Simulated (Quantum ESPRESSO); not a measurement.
# How volume moves the moments of CrBr2, part 2 of 2

Wanted: the trend of the moments of CrBr2 with volume.

Quantum ESPRESSO 7.5; PBE with U = 3.5 eV on Cr d (ortho-atomic projectors); plane waves with GBRV 1.5 PBE potentials, no spin-orbit coupling.

So far, absolute magnetization (μB): step 2 (volume 0.92, ferro +) 4.22.

**4. Volume 0.92, no spin polarisation**

The input, pw.in:

```
&CONTROL
  calculation = 'scf'
  prefix = 'pwscf'
  outdir = './tmp'
  pseudo_dir = './pseudo'
  disk_io = 'nowf'
  tprnfor = .true.
  tstress = .true.
/
&SYSTEM
  ibrav = 0
  celldm(1) = 8
  nat = 3
  ntyp = 2
  ecutwfc = 40
  ecutrho = 280
  nbnd = 21
  occupations = 'smearing'
  smearing = 'fd'
  degauss = 0.00367493
/
&ELECTRONS
  conv_thr = 6d-09
  electron_maxstep = 150
  mixing_beta = 0.3
/
ATOMIC_SPECIES
Cr     51.9961 cr_pbe_v1.5.uspp.F.UPF
Br     79.9040 br_pbe_v1.4.uspp.F.UPF
CELL_PARAMETERS alat
   0.8603033048880   -0.4206680665044    0.0000000000000
   0.8603033048880    0.4206680665044    0.0000000000000
  -0.1669864215628    0.0000000000000    1.4854916984706
ATOMIC_POSITIONS crystal
Cr      0.0000000000    0.0000000000    0.0000000000
Br      0.6457740000    0.6457740000    0.2332280000
Br      0.3542260000    0.3542260000    0.7667720000
K_POINTS automatic
6 6 6 0 0 0
HUBBARD {ortho-atomic}
U Cr-3d 3.5000
```

Command:

```sh
$ OMP_NUM_THREADS=1 mpirun -n 4 pw.x -nk 4 -in pw.in > pw.out
```

Output:

```text
     [... lines left out ...]
Program PWSCF v.7.5 starts
     [... lines left out ...]
     number of atoms/cell      =            3
     [... lines left out ...]
     number of electrons       =        28.00
     number of Kohn-Sham states=           21
     kinetic-energy cutoff     =      40.0000  Ry
     charge density cutoff     =     280.0000  Ry
     scf convergence threshold =      6.0E-09
     [... lines left out ...]
      4 Sym. Ops., with inversion, found
     [... lines left out ...]
     number of k points=    68  Fermi-Dirac smearing, width (Ry)=  0.0037
     [... lines left out ...]
     iteration # 26     ecut=    40.00 Ry     beta= 0.30
     [... lines left out ...]
     Tr[ns(  1)] =   4.52567
     [... lines left out ...]
     the Fermi energy is     5.8321 ev
!    total energy              =    -269.01848099 Ry
     estimated scf accuracy    <          1.1E-09 Ry
     smearing contrib. (-TS)   =      -0.00000000 Ry
     [... lines left out ...]
     convergence has been achieved in  26 iterations
     [... lines left out ...]
     Total force =     0.041555     Total SCF correction =     0.000007
     [... lines left out ...]
          total   stress  (Ry/bohr**3)                   (kbar)     P=       26.00
     [... lines left out ...]
```

Elapsed: 42 s, on 4 MPI ranks of Intel Xeon at 2.70GHz, shared host; peak memory 0.49 GiB; 2.7 min of CPU time.

Read from the output:

```
smearing term TS : 3.43e-9 eV
pressure         : 2.600 GPa
final state      : non-magnetic (no spin polarisation)
```

**5. Volume 1.08, ferro +**

pw.in: that of step 4 with these lines changed.

```diff
@@ -16,3 +16,3 @@
   ecutrho = 280
-  nbnd = 21
+  nbnd = 23
   occupations = 'smearing'
@@ -20,2 +20,5 @@
   degauss = 0.00367493
+  nspin = 2
+  starting_magnetization(1) = 0.2143
+  starting_magnetization(2) = 0
 /
@@ -30,5 +33,5 @@
 CELL_PARAMETERS alat
-   0.8603033048880   -0.4206680665044    0.0000000000000
-   0.8603033048880    0.4206680665044    0.0000000000000
-  -0.1669864215628    0.0000000000000    1.4854916984706
+   0.9075353850754   -0.4437634419820    0.0000000000000
+   0.9075353850754    0.4437634419820    0.0000000000000
+  -0.1761542534299    0.0000000000000    1.5670476597503
 ATOMIC_POSITIONS crystal
```

Output:

```text
     [... lines left out ...]
Program PWSCF v.7.5 starts
     [... lines left out ...]
     number of atoms/cell      =            3
     [... lines left out ...]
     number of electrons       =        28.00
     number of Kohn-Sham states=           23
     kinetic-energy cutoff     =      40.0000  Ry
     charge density cutoff     =     280.0000  Ry
     scf convergence threshold =      6.0E-09
     [... lines left out ...]
      4 Sym. Ops., with inversion, found
     [... lines left out ...]
     number of k points=    68  Fermi-Dirac smearing, width (Ry)=  0.0037
     [... lines left out ...]
     iteration # 13     ecut=    40.00 Ry     beta= 0.30
     [... lines left out ...]
     Magnetic moment per site  (integrated on atomic sphere of radius R)
     atom   1 (R=0.254)  charge= 12.1244  magn=  3.6652
     atom   2 (R=0.254)  charge=  5.0221  magn= -0.0492
     atom   3 (R=0.254)  charge=  5.0221  magn= -0.0492
     [... lines left out ...]
     Tr[ns(  1)] (up, down, total) =   4.21391  0.19318  4.40709
     [... lines left out ...]
     the Fermi energy is     3.6544 ev
!    total energy              =    -269.26489384 Ry
     estimated scf accuracy    <          1.6E-09 Ry
     smearing contrib. (-TS)   =      -0.00000000 Ry
     [... lines left out ...]
     total magnetization       =     4.00 Bohr mag/cell
     absolute magnetization    =     4.30 Bohr mag/cell
     convergence has been achieved in  13 iterations
     [... lines left out ...]
     Total force =     0.016106     Total SCF correction =     0.000039
     [... lines left out ...]
          total   stress  (Ry/bohr**3)                   (kbar)     P=      -12.55
     [... lines left out ...]
```

Run time: 64 s. Hardware: 4 MPI ranks; peak memory 0.62 GiB; 4.2 min of CPU time.

Numbers from this step:

```
smearing term TS       : 2.35e-10 eV
pressure               : -1.255 GPa
magnetization          : 4 μB
absolute magnetization : 4.305 μB
final state            : ferromagnetic
largest moment         : 3.665 μB
```

**6. A faulty input**

As a test, an input with a fault in it is run.

pw.in: that of step 5 with these lines changed.

```diff
@@ -11,3 +11,2 @@
   ibrav = 0
-  celldm(1) = 8
   nat = 3
@@ -26,3 +25,3 @@
   conv_thr = 6d-09
-  electron_maxstep = 150
+  electron_maxstep = 50
   mixing_beta = 0.3
@@ -32,6 +31,6 @@
 Br     79.9040 br_pbe_v1.4.uspp.F.UPF
-CELL_PARAMETERS alat
-   0.9075353850754   -0.4437634419820    0.0000000000000
-   0.9075353850754    0.4437634419820    0.0000000000000
-  -0.1761542534299    0.0000000000000    1.5670476597503
+CELL_PARAMETERS angstrom
+   3.7446690000   -1.8310550000    0.0000000000
+   3.7446690000    1.8310550000    0.0000000000
+  -0.7268470000    0.0000000000    6.4659460000
 ATOMIC_POSITIONS crystal
@@ -43,2 +42,2 @@
 HUBBARD {ortho-atomic}
-U Cr-3d 3.5000
+U Cr-3d -4.0000
```

Output:

```text
     [... lines left out ...]
Program PWSCF v.7.5 starts
     Error in routine card_hubbard (2):
     Unknown case for lda_plus_u_kind...
 %%%%%%%%%%%%%%%%%%%%%%%%%%%%%%%%%%%%%%%%%%%%%%%%%%%%%%%%%%%%%%%%%%%%%%%%%%%%%%
     stopping ...
```

Run time: 0.89 s. Hardware: 4 MPI ranks; peak memory 0.05 GiB.

The program refused the input before any cycle.

The program's message: “card_hubbard (2): Unknown case for lda_plus_u_kind...”

The fault put into the input: a negative U.

**7. The series**

The runs not shown differ from these in the moved quantity alone.

States, by row:

| volume | ferro + | antiferro q=(0,1/2,0) +- | no spin polarisation |
| --- | --- | --- | --- |
| 0.92 | ferromagnetic | antiferromagnetic | non-magnetic |
| 0.96 | ferromagnetic | antiferromagnetic | non-magnetic |
| 1 | ferromagnetic | antiferromagnetic | non-magnetic |
| 1.04 | ferromagnetic | antiferromagnetic | non-magnetic |
| 1.08 | ferromagnetic | antiferromagnetic | non-magnetic |

The largest site moment by volume:

| volume (factor) | ferro + (μB) | antiferro q=(0,1/2,0) +- (μB) |
| --- | --- | --- |
| 0.9200 | 3.53 | 3.51 |
| 0.9600 | 3.57 | 3.55 |
| 1.0000 | 3.60 | 3.59 |
| 1.0400 | 3.63 | 3.62 |
| 1.0800 | 3.67 | 3.65 |

Energy less that of the parallel start against volume; values in meV a seeded atom:

| volume (factor) | antiferro q=(0,1/2,0) +- | no spin polarisation |
| --- | --- | --- |
| 0.9200 | -9.02 | 3203 |
| 0.9600 | -5.65 | 3259 |
| 1.0000 | -3.14 | 3308 |
| 1.0400 | -1.22 | 3349 |
| 1.0800 | 0.218 | 3385 |

Table of energy over the lowest by volume; values in meV an atom:

| volume (factor) | ferro + | antiferro q=(0,1/2,0) +- | no spin polarisation |
| --- | --- | --- | --- |
| 0.9200 | 55.0 | 52.0 | 1123 |
| 0.9600 | 22.8 | 20.9 | 1109 |
| 1.0000 | 5.56 | 4.52 | 1108 |
| 1.0400 | 0.406 | 0 | 1117 |
| 1.0800 | 5.04 | 5.12 | 1133 |

**8. Outcome**

- moment, parallel start: 3.53 to 3.67 μB
- states met from these starts: antiferromagnetic and ferromagnetic

In words: The moment of the parallel start goes from 3.53 μB at 0.92 to 3.67 μB at 1.08. The net moment of the cell goes from 4 to 4 μB. The radius of the spheres follows the nearest distance, so part of the change of the site moments is the spheres'. The largest moment of the start antiferro q=(0,1/2,0) +- lies between 3.51 and 3.65 μB.

[Logs and program files are shortened in this print: banners, set-up blocks, solver, clock and traceback lines can be left out without a mark of their own.]

[Logs are printed without paths, hosts, clocks, repeated set-up lines and the standing remarks that a program may print on its own settings, such as how far it seeks lower states.]

[Hosts, paths, dates, database ids (printed as entryN), source tags and the programs' standing remarks are cut or masked in the printed files.]

[Where a cell is said to come from a database of computed structures, the database is the Materials Project.]
